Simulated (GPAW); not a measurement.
# Near-edge structure at the O K edge of BaO (P6_3/mmc), part 3 of 3

Aim: the near-edge shape at the O K edge of BaO (P6_3/mmc), and what the core hole does to it.

GPAW 26.7.0; X-ray absorption from dipole matrix elements to empty bands, plane-wave PAW LDA.

So far. Step 5 (Spectrum with FCH, O atom 3): The hole costs E(hole) − E(ground) = 524.02 eV, and the lowest empty level of the hole cell on the spectrum's mesh lies at 9.29 eV, which puts the zero at 533.31 eV. One term is added: -8.83 eV, since the hole is spin-paired here and a spin-polarised one costs that much less in the free atom (computed apart). The photon energy is then 524.48 eV.

### Step 8. Spectrum with FCH, O atom 3

A smaller cell brings the holes closer; here they are 3.8 Å apart.

Changed against the first core-hole run: supercell atoms from 12 to 4; the field's mesh follows (3×3×3 to 5×5×3).

xas.py

```python
import numpy as np
from ase import Atoms
from ase.parallel import parprint, paropen
from gpaw import GPAW, PW, FermiDirac, Mixer, MixerDif, setup_paths
from gpaw.test import gen
setup_paths.insert(0, '.')
gen('O', name='fch1s', xcname='LDA', corehole=(1, 0, 1), write_xml=True)
from gpaw.mpi import world
world.barrier()

atoms = Atoms('Ba2O2',
    cell=[[1.90931673, -3.30703359, 0],
     [-1.90931673, -3.30703359, 0],
     [0, 0, -6.65419919]],
    scaled_positions=[[0.33333333, 0.33333333, 0.25],
     [0.66666667, 0.66666667, 0.75],
     [0, 0, 0],
     [0, 0, 0.5]],
    pbc=True)
atoms.calc = calc = GPAW(legacy_gpaw=True, mode=PW(500), xc='LDA', setups={2: 'fch1s'},
    kpts={'size': (5, 5, 3), 'gamma': True}, occupations=FermiDirac(0.02),
    charge=0, mixer=Mixer(0.1, 5, 50), maxiter=150,
    convergence={'density': 0.0001}, txt='scf.txt')
energy = atoms.get_potential_energy() + calc.get_reference_energy()
ef = calc.get_fermi_level()
out = dict(energy=energy, fermi=ef, forces=atoms.get_forces().tolist())
parprint(f'all-electron energy {energy:.4f} eV, Fermi level {ef:.4f} eV')
ev = np.array([[calc.get_eigenvalues(k, s) for k in range(len(calc.get_ibz_k_points()))] for s in range(calc.get_number_of_spins())])
out['homo'], out['lumo'], out['counts'] = ev[ev < ef].max(), ev[ev > ef].min(), sorted(set((ev < ef).sum((0, 2)).tolist()))
out['filled'] = (ev[:, 0] < ef).sum(1).tolist()

from ase.units import Ha
from gpaw.xas import dipole_matrix_elements
nb = int(calc.get_number_of_electrons() / 2) + 53
top, nb = nb, nb + 8 + nb // 12
nscf = calc.fixed_density(kpts={'size': (6, 6, 3), 'gamma': True}, nbands=nb,
    convergence={'bands': top, 'eigenstates': 1e-5}, maxiter=60, txt='nscf.txt')
cell = atoms.cell.array
ops = [cell.T @ U.T @ np.linalg.inv(cell.T) for U in nscf.wfs.kd.symmetry.op_scc]
filled = [16]  # bands filled in the ground state, by spin
E = np.arange(-6, 34, 0.1)
fwhm = np.interp(E, [4, 25], [0.9, 3.5])
Y, X, zero, highest = 0, 0, 1e9, 1e9
for spin in range(nscf.get_number_of_spins()):
    wfs = nscf.wfs
    A = dipole_matrix_elements(wfs.setups[2])
    eps = np.zeros((wfs.kd.nibzkpts, nb))
    d = np.zeros((3, A.shape[1], wfs.kd.nibzkpts, nb), complex)
    for kpt in wfs.kpt_u:
        if kpt.s == spin and 2 in kpt.P_ani:
            eps[kpt.k] = kpt.eps_n * Ha
            d[:, :, kpt.k] = (kpt.weight * wfs.nspins / 2) ** 0.5 * np.inner(A, kpt.P_ani[2])
    world.sum(eps)
    world.sum(d)
    T = np.einsum('amkn,bmkn->abkn', d, d.conj()).real
    T = sum(np.einsum('ai,ijkn,bj->abkn', R, T, R) for R in ops) / len(ops)
    empty = np.ones_like(eps, bool) & (np.arange(nb) >= filled[spin])
    zero, highest = min(zero, eps[empty].min()), min(highest, eps[:, top - 1].min())
    lines = [(eps, T, empty)] if spin == 0 else lines + [(eps, T, empty)]
for eps, T, empty in lines:
    f = np.einsum('aakn->akn', T).reshape(3, -1)
    x = eps.ravel() - zero
    w = np.interp(x, E, fwhm) / 2.35482
    g = np.exp(-0.5 * ((E[:, None] - x) / w) ** 2) / (w * (2 * np.pi) ** 0.5)
    Y = Y + (f * empty.ravel()) @ g.T
    X = X + (f * ~empty.ravel()) @ g.T
out.update(E=E.round(2).tolist(), xas=Y.tolist(), xes=X.tolist(), zero=zero, valid=highest - zero, nk=len(eps), nb=nb)
for i in range(0, len(E), 10):
    parprint(f'{E[i]:7.2f}', *(f'{v:10.3e}' for v in Y[:, i]))
import json
with paropen('out.json', 'w') as f:
    json.dump(out, f)
```

The run is started by

```
OMP_NUM_THREADS=1 mpirun -n 4 gpaw python xas.py
```

Numbers of over 12 decimals in the logs are rounded to 6 here.

The log of the run:

```text
Input parameters:
  convergence: {density: 0.0001}
  kpts: {gamma: True,
         size: (5, 5, 3)}
  maxiter: 150
  mixer: {backend: pulay,
          beta: 0.1,
          method: separate,
          nmaxold: 5,
          weight: 50}
  mode: {ecut: 500.0,
         name: pw}
  occupations: {fixmagmom: False,
                name: fermi-dirac,
                width: 0.02}
  setups: {2: fch1s}

Initialize ...

[...]
*p    :    -0.067100
*d    :     0.000000
--------------------------------

Diagonalizing with gridspacing h=0.050

state   all-electron     PAW
-------------------------------
2s:      -1.594915    -1.596334
2p:      -1.067100    -1.073375
*d:                   -0.060686
*f:                   -0.013559
-------------------------------
all-electron energy -445773.2789 eV, Fermi level 7.7374 eV
[...]
32.00  4.999e-05  4.999e-05  4.233e-05
  33.00  5.188e-05  5.188e-05  4.187e-05
[key lines of the parts left out:]
Converged after 20 iterations.
Dipole moment: (-0.000000, 0.000000, -0.000000) |e|*Ang
Free energy:    -52.582395
Fermi level: 7.73739
```

Wall time 23 s (4 MPI ranks of Arm Neoverse V2, shared host); peak memory 0.24 GiB.

These settings depart from the first run's and aren't meant as converged.

Against the first run the r.m.s. difference is 15 %. Another feature, at 4.8 eV (2.02), becomes the highest below 16 eV; the one at 2.4 eV (1.96) is now at 2.0 eV (1.93).

| E (eV) | first run | this run |
| --- | --- | --- |
| -2.0 | 0.00 | 0.00 |
| -0.5 | 0.00 | 0.00 |
| 1.0 | 0.51 | 0.56 |
| 2.5 | 1.94 | 1.23 |
| 4.0 | 1.73 | 1.86 |
| 5.5 | 1.42 | 1.50 |
| 7.0 | 0.78 | 0.69 |
| 8.5 | 0.61 | 0.67 |
| 10.0 | 0.90 | 0.94 |
| 11.5 | 0.90 | 0.78 |
| 13.0 | 0.95 | 1.03 |
| 14.5 | 1.05 | 1.10 |
| 16.0 | 0.91 | 0.92 |
| 17.5 | 0.84 | 0.81 |
| 19.0 | 0.73 | 0.74 |
| 20.5 | 0.98 | 0.95 |
| 22.0 | 1.02 | 0.98 |
| 23.5 | 0.82 | 0.85 |
| 25.0 | 0.72 | 0.74 |
| 26.5 | 0.72 | 0.68 |
| 28.0 | 0.77 | 0.75 |
| 29.5 | 0.79 | 0.82 |

### Step 9. Spectrum with FCH, O atom 3

A test of how far the result depends on this setting.

Changed against the first core-hole run: broadening from Gaussian full width 0.9 eV up to 4 eV, rising linearly to 3.5 eV at 25 eV to Gaussian full width 0.5 eV up to 4 eV, rising linearly to 1.5 eV at 25 eV.

xas.py, as its differences from that of step 8:

```diff
@@ -10,13 +10,21 @@
 
-atoms = Atoms('Ba2O2',
-    cell=[[1.90931673, -3.30703359, 0],
-     [-1.90931673, -3.30703359, 0],
-     [0, 0, -6.65419919]],
-    scaled_positions=[[0.33333333, 0.33333333, 0.25],
-     [0.66666667, 0.66666667, 0.75],
+atoms = Atoms('Ba6O6',
+    cell=[[0, 6.61406717, 0],
+     [-5.72795019, 3.30703359, 0],
+     [0, 0, 6.65419919]],
+    scaled_positions=[[0.33333333, 0.66666667, 0.75],
+     [0.66666667, 0, 0.75],
+     [0, 0.33333333, 0.75],
+     [0.33333333, 0, 0.25],
+     [0.66666667, 0.33333333, 0.25],
+     [0, 0.66666667, 0.25],
      [0, 0, 0],
-     [0, 0, 0.5]],
+     [0.33333333, 0.33333333, 0],
+     [0.66666667, 0.66666667, 0],
+     [0, 0, 0.5],
+     [0.33333333, 0.33333333, 0.5],
+     [0.66666667, 0.66666667, 0.5]],
     pbc=True)
-atoms.calc = calc = GPAW(legacy_gpaw=True, mode=PW(500), xc='LDA', setups={2: 'fch1s'},
-    kpts={'size': (5, 5, 3), 'gamma': True}, occupations=FermiDirac(0.02),
+atoms.calc = calc = GPAW(legacy_gpaw=True, mode=PW(500), xc='LDA', setups={6: 'fch1s'},
+    kpts={'size': (3, 3, 3), 'gamma': True}, occupations=FermiDirac(0.02),
     charge=0, mixer=Mixer(0.1, 5, 50), maxiter=150,
@@ -33,5 +41,5 @@
 from gpaw.xas import dipole_matrix_elements
-nb = int(calc.get_number_of_electrons() / 2) + 53
+nb = int(calc.get_number_of_electrons() / 2) + 153
 top, nb = nb, nb + 8 + nb // 12
-nscf = calc.fixed_density(kpts={'size': (6, 6, 3), 'gamma': True}, nbands=nb,
+nscf = calc.fixed_density(kpts={'size': (4, 4, 3), 'gamma': True}, nbands=nb,
     convergence={'bands': top, 'eigenstates': 1e-5}, maxiter=60, txt='nscf.txt')
@@ -39,5 +47,5 @@
 ops = [cell.T @ U.T @ np.linalg.inv(cell.T) for U in nscf.wfs.kd.symmetry.op_scc]
-filled = [16]  # bands filled in the ground state, by spin
+filled = [48]  # bands filled in the ground state, by spin
 E = np.arange(-6, 34, 0.1)
-fwhm = np.interp(E, [4, 25], [0.9, 3.5])
+fwhm = np.interp(E, [4, 25], [0.5, 1.5])
 Y, X, zero, highest = 0, 0, 1e9, 1e9
@@ -45,3 +53,3 @@
     wfs = nscf.wfs
-    A = dipole_matrix_elements(wfs.setups[2])
+    A = dipole_matrix_elements(wfs.setups[6])
     eps = np.zeros((wfs.kd.nibzkpts, nb))
@@ -49,5 +57,5 @@
     for kpt in wfs.kpt_u:
-        if kpt.s == spin and 2 in kpt.P_ani:
+        if kpt.s == spin and 6 in kpt.P_ani:
             eps[kpt.k] = kpt.eps_n * Ha
-            d[:, :, kpt.k] = (kpt.weight * wfs.nspins / 2) ** 0.5 * np.inner(A, kpt.P_ani[2])
+            d[:, :, kpt.k] = (kpt.weight * wfs.nspins / 2) ** 0.5 * np.inner(A, kpt.P_ani[6])
     world.sum(eps)
```

The log of the run:

```text
Input parameters:
  convergence: {density: 0.0001}
  kpts: {gamma: True,
         size: (3, 3, 3)}
  maxiter: 150
  mixer: {backend: pulay,
          beta: 0.1,
          method: separate,
          nmaxold: 5,
          weight: 50}
  mode: {ecut: 500.0,
         name: pw}
  occupations: {fixmagmom: False,
                name: fermi-dirac,
                width: 0.02}
  setups: {6: fch1s}

Initialize ...

[...]
*p    :    -0.067100
*d    :     0.000000
--------------------------------

Diagonalizing with gridspacing h=0.050

state   all-electron     PAW
-------------------------------
2s:      -1.594915    -1.596334
2p:      -1.067100    -1.073375
*d:                   -0.060686
*f:                   -0.013559
-------------------------------
all-electron energy -1338367.3695 eV, Fermi level 8.2372 eV
[...]
32.00  4.421e-05  4.421e-05  3.808e-05
  33.00  5.803e-05  5.803e-05  3.403e-05
[key lines of the parts left out:]
Converged after 19 iterations.
Dipole moment: (0.000000, 0.000000, 0.000000) |e|*Ang
Free energy:   -103.946458
Fermi level: 8.23721
```

Elapsed: 5.4 min, on 4 MPI ranks; peak memory 0.57 GiB.

| E (eV) | first run | this run |
| --- | --- | --- |
| -2.0 | 0.00 | 0.00 |
| -1.0 | 0.00 | 0.00 |
| 0.0 | 0.03 | 0.00 |
| 1.0 | 0.51 | 0.53 |
| 2.0 | 1.75 | 1.95 |
| 3.0 | 1.61 | 1.42 |
| 4.0 | 1.73 | 1.72 |
| 5.0 | 1.67 | 1.54 |
| 6.0 | 1.12 | 1.01 |
| 7.0 | 0.78 | 0.86 |
| 8.0 | 0.54 | 0.37 |
| 9.0 | 0.75 | 0.85 |
| 10.0 | 0.90 | 0.90 |
| 11.0 | 0.93 | 1.00 |
| 12.0 | 0.86 | 0.83 |
| 13.0 | 0.95 | 0.82 |
| 14.0 | 1.09 | 1.44 |
| 15.0 | 0.97 | 0.78 |
| 16.0 | 0.91 | 0.91 |
| 17.0 | 0.91 | 1.10 |
| 18.0 | 0.77 | 0.66 |
| 19.0 | 0.73 | 0.54 |
| 20.0 | 0.89 | 0.90 |
| 21.0 | 1.03 | 1.23 |
| 22.0 | 1.02 | 1.18 |
| 23.0 | 0.89 | 0.79 |
| 24.0 | 0.77 | 0.77 |
| 25.0 | 0.72 | 0.72 |
| 26.0 | 0.71 | 0.71 |
| 27.0 | 0.73 | 0.67 |
| 28.0 | 0.77 | 0.83 |
| 29.0 | 0.79 | 0.85 |
| 30.0 | 0.77 | 0.85 |

Against the first run the r.m.s. difference is 14 %. The highest intensity below 16 eV goes from 2.4 eV (1.96) to 2.5 eV (2.27).

The photon energy of the zero moves by +0.00 eV.

### Step 10. What the core hole does

Both curves are counted from their own zero, so only the shift of weight within the empty states shows.

| E (eV) | no hole | FCH |
| --- | --- | --- |
| -2.0 | 0.00 | 0.00 |
| -1.0 | 0.00 | 0.00 |
| 0.0 | 0.03 | 0.03 |
| 1.0 | 0.42 | 0.51 |
| 2.0 | 1.24 | 1.75 |
| 3.0 | 1.59 | 1.61 |
| 4.0 | 1.61 | 1.73 |
| 5.0 | 2.06 | 1.67 |
| 6.0 | 1.68 | 1.12 |
| 7.0 | 1.20 | 0.78 |
| 8.0 | 0.62 | 0.54 |
| 9.0 | 0.75 | 0.75 |
| 10.0 | 0.88 | 0.90 |
| 11.0 | 0.91 | 0.93 |
| 12.0 | 0.75 | 0.86 |
| 13.0 | 0.77 | 0.95 |
| 14.0 | 1.01 | 1.09 |
| 15.0 | 1.02 | 0.97 |
| 16.0 | 0.88 | 0.91 |
| 17.0 | 0.81 | 0.91 |
| 18.0 | 0.72 | 0.77 |
| 19.0 | 0.65 | 0.73 |
| 20.0 | 0.71 | 0.89 |
| 21.0 | 0.84 | 1.03 |
| 22.0 | 0.90 | 1.02 |
| 23.0 | 0.86 | 0.89 |
| 24.0 | 0.78 | 0.77 |
| 25.0 | 0.70 | 0.72 |
| 26.0 | 0.63 | 0.71 |
| 27.0 | 0.60 | 0.73 |
| 28.0 | 0.63 | 0.77 |
| 29.0 | 0.68 | 0.79 |
| 30.0 | 0.70 | 0.77 |

With each curve scaled to its own mean, the area from −2 to 6 eV with the hole is 7.9 against 7.8, and the centre of weight from −1 to 20 eV moves by +0.2 eV (first and strongest maxima below 20 eV: 2.8 eV (1.61), 5.2 eV (2.10) and 14.5 eV (1.06) without the hole, 2.4 eV (1.96), 4.5 eV (1.81) and 14.0 eV (1.09) with it); the shape changes all the same, by 20 % r.m.s.

### Step 11. Summary of results

```json
{
  "absorber and edge": "O K, atom 3 of the ground-state input (counted from 1)",
  "surroundings": "6 Ba at 2.76 Å (octahedral, site symmetry -3m)",
  "highest intensity below 16 eV": "2.4 eV above the zero, height 1.96",
  "photon energy of the zero, with the added terms": "524.5 eV (raw 533.3 eV; LDA puts this hole about 4 eV below PBE, itself good to a few eV)"
}
```

The O K edge of atom 3, with 6 Ba at 2.76 Å (octahedral, site symmetry -3m), has its highest intensity of the first 16 eV at 2.4 eV above the zero, near 527 eV in photon energy (LDA puts this hole about 4 eV below PBE, itself good to a few eV), 2.0 times the mean level of the first 20 eV (Gaussian full width 0.9 eV up to 4 eV, rising linearly to 3.5 eV at 25 eV). With each curve scaled to its own mean, the area from −2 to 6 eV with the hole is 7.9 against 7.8, and the centre of weight from −1 to 20 eV moves by +0.2 eV (first and strongest maxima below 20 eV: 2.8 eV (1.61), 5.2 eV (2.10) and 14.5 eV (1.06) without the hole, 2.4 eV (1.96), 4.5 eV (1.81) and 14.0 eV (1.09) with it); the shape changes all the same, by 20 % r.m.s. Changing the core hole from full to half alters the shape by 11 % r.m.s., a modest effect on the whole, though the highest intensity moves to 4.8 eV. A cell with holes 3.8 Å apart changes the curve by 15 % r.m.s. (13 % after the best shift). Changing the broadening from Gaussian full width 0.9 eV up to 4 eV, rising linearly to 3.5 eV at 25 eV to Gaussian full width 0.5 eV up to 4 eV, rising linearly to 1.5 eV at 25 eV alters the shape by 14 % r.m.s., a modest effect on the whole. At the O K edge of atom 3 polarisation matters most near 2.5 eV, where the curves differ by 1.8 on this scale. The mesh is coarse (0.31 Å⁻¹ between points), so small maxima may be mesh ripples. The structure is a computed Materials Project entry and may be a hypothetical form.

[Banner, clock and machine lines of the logs are left out without a mark of their own.]

[Logs are printed without paths, hosts, clocks, repeated set-up lines and the standing remarks that a program may print on its own settings, such as how far it seeks lower states.]

[Hosts, paths, dates, database ids (printed as entryN), source tags and the programs' standing remarks are cut or masked in the printed files.]

[Lists of maxima count a maximum above −3 eV only where it reaches 4 % of the highest in the window and stands out from its surroundings by 2 % of it (1.5 % where it reaches 55 %); shoulders and weaker maxima are passed over, and of the rest the first, up to two pre-edge ones and the few strongest are named.]
